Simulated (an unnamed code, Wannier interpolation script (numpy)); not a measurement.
**HfCo: Hall response under strain**

Aim: follow the Hall conductivities of HfCo as the cell is strained.

Main program and level: unnamed code; PBE, plane waves, spinors with spin–orbit coupling; Wannier interpolation.

Report form: the programs' logs are mostly left out.

**1. The starting structure**

Symmetry: Pm-3m, No. 221, cubic system. Conventional cell: a = 3.164 Å, b = 3.164 Å, c = 3.164 Å, α = 90.00°, β = 90.00°, γ = 90.00°. Hf has 8 Co at 2.74 Å nearest. Co has 8 Hf at 2.74 Å nearest. Farther neighbours are not listed.

The cell is taken from the Crystallography Open Database. 

**2. SCF on spinors, the unnamed code**

Without spin–orbit coupling the anomalous Hall conductivity of a collinear magnet vanishes, so the run uses two-component states. It also sets the energy scale for the windows of the Wannier step. With the coupling on, the direction of the moments lowers the symmetry and decides which components may be finite. A path through the zone is solved too, as a test for the model.

Starting order: parallel moments, majority spin along (0.00, 0.00, 1.00).

input.yaml reads:

```yaml
crystal:
  lattice:
    - [3.164, 0.0, 0.0]
    - [0.0, 3.164, 0.0]
    - [0.0, 0.0, 3.164]
  atoms:
    - { symbol: Hf, position: [0.5, 0.5, 0.5] }
    - { symbol: Co, position: [0.0, 0.0, 0.0], spin: 2.0, spin_axis: [0.0, 0.0, 1.0] }
kpoints:
  mp_grid: { grid: [7, 7, 7] }
  band_path:
    path:
      - [0.0, 0.0, 0.0]
      - [0.0, 0.5, 0.0]
      - [0.5, 0.5, 0.0]
      - [0.0, 0.0, 0.0]
      - [0.5, 0.5, 0.5]
      - [0.0, 0.5, 0.0]
    npoints: 15
scf:
  occupations: { method: fermi_dirac, width: 0.05 }
  n_extra_bands: 25
  max_iter: 120
hamiltonian:
  xc: pbe
  pseudopotentials: { kind: nc_fr }
magnetization:
  noncollinear: true
  spin_orbit: true
basis:
  ecutwfc: 1040.0
output:
  write_bands: true
  eigenvalues: true
checkpoint:
  write: ck
```

The run is started by

```console
> dft run input.yaml --threads 2 --pin off --max-ram 5120MiB --backend cpu --events-out ev --progress --plain --runs-dir out
```

Elapsed: 73 s, on 2 threads of Arm Neoverse V2, shared host; peak memory 0.69 GiB.

Read from the output:

```yaml
fermi_energy: 17.14 eV
magnetization: 0.7862 μB
```

The run ends ferromagnetic, in the typed pattern.

The cutoff lies under the one recommended for these potentials, to save time; total energies need not be converged at it.

**3. The Wannier set**

The dense sums are done on a tight-binding model made from this coarse mesh. The frozen window covers the Fermi energy, where the model has to be best; the outer window reaches high to give the trial orbitals states to project on.

Trial orbitals: Hf 6s, Hf 6p, Hf 5d, Co 4s, Co 4p and Co 3d (36 spinor functions). The windows are counted from the Fermi energy of the run before: outer to 39.5 eV above it, frozen to 3.0 eV.

input.yaml, the sections that differ from step 2:

```yaml
kpoints:
  mp_grid: { grid: [7, 7, 7] }
checkpoint:
  read: ck
  post_process_only: true
output:
  wannier:
    kmesh: [4, 4, 4]
    projections:
      - { species: Hf, l: s, shell: 6 }
      - { species: Hf, l: p, shell: 6 }
      - { species: Hf, l: d, shell: 5 }
      - { species: Co, l: s, shell: 4 }
      - { species: Co, l: p, shell: 4 }
      - { species: Co, l: d, shell: 3 }
    seedname: w
    disentanglement: { window: [8.71, 56.59], frozen_window: [8.71, 20.14] }
# crystal, scf, hamiltonian, magnetization, basis: as in step 2
```

It took 2.2 min on 2 threads; peak memory 1 GiB; 4.3 min of CPU time.

The run warns that some states missed the solver's threshold; the test on the path below shows whether that reached the model.

The run wrote the overlaps, projections and energies for the next step.

**4. Berry-phase sums**

The Berry curvature peaks sharply where spin–orbit coupling splits states near the Fermi energy, so the sum is repeated on finer meshes, and a temperature smooths the occupation step.

A script picks the subspace from the projections, lowers the spread by a short descent, and takes spin and orbital operators from the orthonormalised projections. Pairs of states closer than 0.02 eV are damped in the spin and orbital sums (the key broadening serves the optics alone). Meshes are rounded to multiples of the Wannier mesh, and the results are averaged over the point group, which imposes its zeros and equalities. The tops of the windows are set anew from the energies on the Wannier mesh. Vectors are given as (σ_yz, σ_zx, σ_xy). The axis is that of the majority spin, which the programs print as a positive magnetization (up less down electrons); the magnetic moment of electrons points against their spin, so papers that count along it give the other sign.

berry.in reads:

```
seed = w
model = projections
fermi_energy = 17.14191
temperature = 200
threads = 2
electrons = 13
moments = 0.000 -0.000 -0.048  0.000 -0.000 0.860
meshes = 16 16 16  36 36 36  56 56 56
reduce_mesh = true
outer_window = 8.71 55.46
frozen_window = 8.71 20.14
subspace_iterations = 15
spread_steps = 150
start = atomic
broadening = 0.2
plane = -0.5 -0.0 -0.5  1 0 0  0 0 1
plane_points = 61
node_window = 0.2
node_mesh = 14
tight_binding_limit = true
bands_file = bands.tsv
path = 0 0 0  0 0.5 0  0.5 0.5 0  0 0 0  0.5 0.5 0.5  0 0.5 0
check_window = 1.5
```

The run is started by

```console
> python berry.py berry.in
```

Run time: 57 s. Hardware: 2 threads; peak memory 0.34 GiB.

Counting electrons on the dense mesh moves the Fermi energy by -42 meV from the typed one; the mesh and smearing of the self-consistent run and the miss of the model all enter. All sums of the script use the moved value.

The model follows the run's bands within 1.5 eV of the Fermi energy to 17 meV r.m.s. and 99 meV at worst, inside the 50 and 400 meV that were set as limits.

On the meshes from coarse to fine the Hall conductivity along the spin axis at 200 K reads 588, 479 and 360 S/cm. The last step changes it by about 33 %, so the sum is not converged.

On the meshes from coarse to fine the spin Hall component z:xy at 200 K reads 587, 455 and 482 (hbar/e) S/cm. The last step changes it by about 6 %.

T = 200 K, mesh [56, 56, 56]. The anomalous Hall conductivity, xy by shift of the Fermi energy, zero at the neutral filling:

```
shift of the Fermi energy (eV)  anomalous Hall conductivity, xy (S/cm)
                         -1.50                                   -42.6
                         -1.40                                    -117
                         -1.35                                    -555
                         -1.25                                   -1413
                         -1.20                                   -1362
                         -1.10                                    -918
                         -1.00                                    -622
                         -0.95                                    -509
                         -0.85                                    -423
                         -0.75                                    -397
                         -0.70                                    -382
                         -0.60                                    -295
                         -0.55                                    -256
                         -0.45                                    -329
                         -0.35                                    -298
                         -0.30                                    -271
                         -0.20                                    -212
                         -0.10                                   -77.9
                         -0.05                                     124
                          0.00                                     360
                          0.05                                     341
                          0.10                                     129
                          0.20                                    80.6
                          0.30                                     224
                          0.35                                     486
                          0.45                                     459
                          0.55                                     324
                          0.60                                     270
                          0.70                                     436
                          0.75                                     354
                          0.85                                     541
                          0.95                                     482
                          1.00                                     363
                          1.10                                    73.8
                          1.20                                   -1120
                          1.25                                   -1022
                          1.35                                    -184
                          1.40                                    -215
                          1.50                                    -121
```

T = 200 K, mesh [56, 56, 56]. The spin Hall conductivity, z:xy by shift of the Fermi energy, zero at the neutral filling:

```
shift of the Fermi energy (eV)  spin Hall conductivity, z:xy ((hbar/e) S/cm)
                         -1.50                                           137
                         -1.40                                           316
                         -1.35                                           257
                         -1.25                                           414
                         -1.20                                           538
                         -1.10                                           508
                         -1.00                                           336
                         -0.95                                           287
                         -0.85                                           246
                         -0.75                                           256
                         -0.70                                           261
                         -0.60                                           261
                         -0.55                                           245
                         -0.45                                           235
                         -0.35                                           237
                         -0.30                                           240
                         -0.20                                           267
                         -0.10                                           340
                         -0.05                                           382
                          0.00                                           482
                          0.05                                           470
                          0.10                                           398
                          0.20                                           368
                          0.30                                           371
                          0.35                                           414
                          0.45                                           369
                          0.55                                           278
                          0.60                                           224
                          0.70                                          19.9
                          0.75                                          -103
                          0.85                                          -348
                          0.95                                          -506
                          1.00                                          -557
                          1.10                                          -696
                          1.20                                          -651
                          1.25                                          -565
                          1.35                                          -501
                          1.40                                          -459
                          1.50                                          -488
```

**5. Self-consistent run, the unnamed code**

The cell is changed (axial strain -0.040, counted from the unstrained cell), and the chain is run anew.

Starting order: parallel moments, majority spin along (0.00, 0.00, 1.00).

The cell differs from the one that the last finished run ended in (a 3.164 → 3.229 Å, b 3.164 → 3.229 Å, c 3.164 → 3.037 Å).

input.yaml, the sections that differ from step 3:

```yaml
crystal:
  lattice:
    - [3.22924398, 0.0, 0.0]
    - [0.0, 3.22924398, 0.0]
    - [0.0, 0.0, 3.03744]
  atoms:
    - { symbol: Hf, position: [0.5, 0.5, 0.5] }
    - { symbol: Co, position: [0.0, 0.0, 0.0], spin: 2.0, spin_axis: [0.0, 0.0, 1.0] }
kpoints:
  mp_grid: { grid: [7, 7, 7] }
  band_path:
    path:
      - [0.0, 0.0, 0.0]
      - [0.0, 0.5, 0.0]
      - [0.5, 0.5, 0.0]
      - [0.0, 0.0, 0.0]
      - [0.0, 0.0, 0.5]
      - [0.0, 0.5, 0.5]
    npoints: 15
output:
  write_bands: true
  eigenvalues: true
checkpoint:
  write: ck
# scf, hamiltonian, magnetization, basis: as in step 3
```

The run is started by

```console
> dft run input.yaml --threads 2 --pin off --max-ram 5120MiB --backend cpu --events-out ev --progress --plain --runs-dir out
```

The job ended after 67 s (2 threads; peak memory 0.68 GiB; 2.2 min of CPU time).

This step gave:

```yaml
fermi_energy: 17.07 eV
magnetization: 0.7469 μB
```

The run ends ferromagnetic, in the typed pattern.

**6. The Wannier set**

The Wannier step is made anew for this run.

Trial orbitals: Hf 6s, Hf 6p, Hf 5d, Co 4s, Co 4p and Co 3d (36 spinor functions). The windows are counted from the Fermi energy of the run before: outer to 39.5 eV above it, frozen to 3.0 eV.

input.yaml, the sections that differ from step 5:

```yaml
kpoints:
  mp_grid: { grid: [7, 7, 7] }
checkpoint:
  read: ck
  post_process_only: true
output:
  wannier:
    kmesh: [4, 4, 5]
    projections:
      - { species: Hf, l: s, shell: 6 }
      - { species: Hf, l: p, shell: 6 }
      - { species: Hf, l: d, shell: 5 }
      - { species: Co, l: s, shell: 4 }
      - { species: Co, l: p, shell: 4 }
      - { species: Co, l: d, shell: 3 }
    seedname: w
    disentanglement: { window: [8.7, 56.52], frozen_window: [8.7, 20.07] }
# crystal, scf, hamiltonian, magnetization, basis: as in step 5
```

The job ended after 2.1 min (2 threads; peak memory 1.2 GiB; 4.3 min of CPU time).

The run warns that some states missed the solver's threshold; the test on the path below shows whether that reached the model.

The run wrote the overlaps, projections and energies for the next step.

**7. Interpolation on dense meshes**

The script again builds its own model from the overlaps and sums it.

berry.in reads:

```
seed = w
model = projections
fermi_energy = 17.07435
temperature = 200
threads = 2
electrons = 13
moments = 0.000 -0.000 -0.053  -0.000 0.000 0.834
meshes = 16 16 20  32 32 40  48 48 60
reduce_mesh = true
outer_window = 8.7 56.50
frozen_window = 8.7 20.07
subspace_iterations = 15
spread_steps = 150
start = atomic
broadening = 0.05
plane = -0.0 -0.5 -0.5  0 1 0  0 0 1
plane_points = 61
node_window = 0.2
node_mesh = 14
tight_binding_limit = true
bands_file = bands.tsv
path = 0 0 0  0 0.5 0  0.5 0.5 0  0 0 0  0 0 0.5  0 0.5 0.5
check_window = 1.5
```

The run is started by

```console
> python berry.py berry.in
```

Run time: 61 s. Hardware: 2 threads; peak memory 0.39 GiB.

Counting electrons on the dense mesh moves the Fermi energy by -35 meV from the typed one; the mesh and smearing of the self-consistent run and the miss of the model all enter. All sums of the script use the moved value.

The model follows the run's bands within 1.5 eV of the Fermi energy to 13 meV r.m.s. and 78 meV at worst, inside the 50 and 400 meV that were set as limits.

On the meshes from coarse to fine the Hall conductivity along the spin axis at 200 K reads -33, -18 and 4 S/cm. The value is small, and the last step changes it by about 21.

On the meshes from coarse to fine the spin Hall component z:xy at 200 K reads 363, 385 and 389 (hbar/e) S/cm. The last step changes it by about 1 %, so at the Fermi energy the sum has settled for this model.

**8. The other members**

The remaining members follow the same steps, on meshes that follow the cell. Their meshes and the values on the three meshes of the zone sum are listed; a run whose values don't stand shows the reason.

```
                 run  SCF mesh  Wannier mesh  finest sum  net moment (μB)  Hall value where the run is magnetic, else spin Hall, on the three meshes
volume strain -0.030     7×7×7         5×5×5    50×50×50             0.74                                                             880, -108, 535
 axial strain +0.020     7×7×7         5×5×4    55×55×44             0.75                                                            -66, -181, -172
volume strain -0.060     7×7×7         5×5×5    50×50×50             0.70                                                              972, 181, 407
```

(Part 1 of 2 ends here.)

[Logs and program files are shortened in this print: banners, set-up blocks, solver, clock and traceback lines can be left out without a mark of their own.]

[Logs are printed without paths, hosts, clocks, repeated set-up lines and the standing remarks that a program may print on its own settings, such as how far it seeks lower states.]

[Hosts, paths, dates, database ids (printed as entryN), source tags and the programs' standing remarks are cut or masked in the printed files.]

[Where a cell is said to come from a database of computed structures, the database is the Materials Project.]

[Lattice constants of own cells that a recipe calls measured were typed without a cited source.]
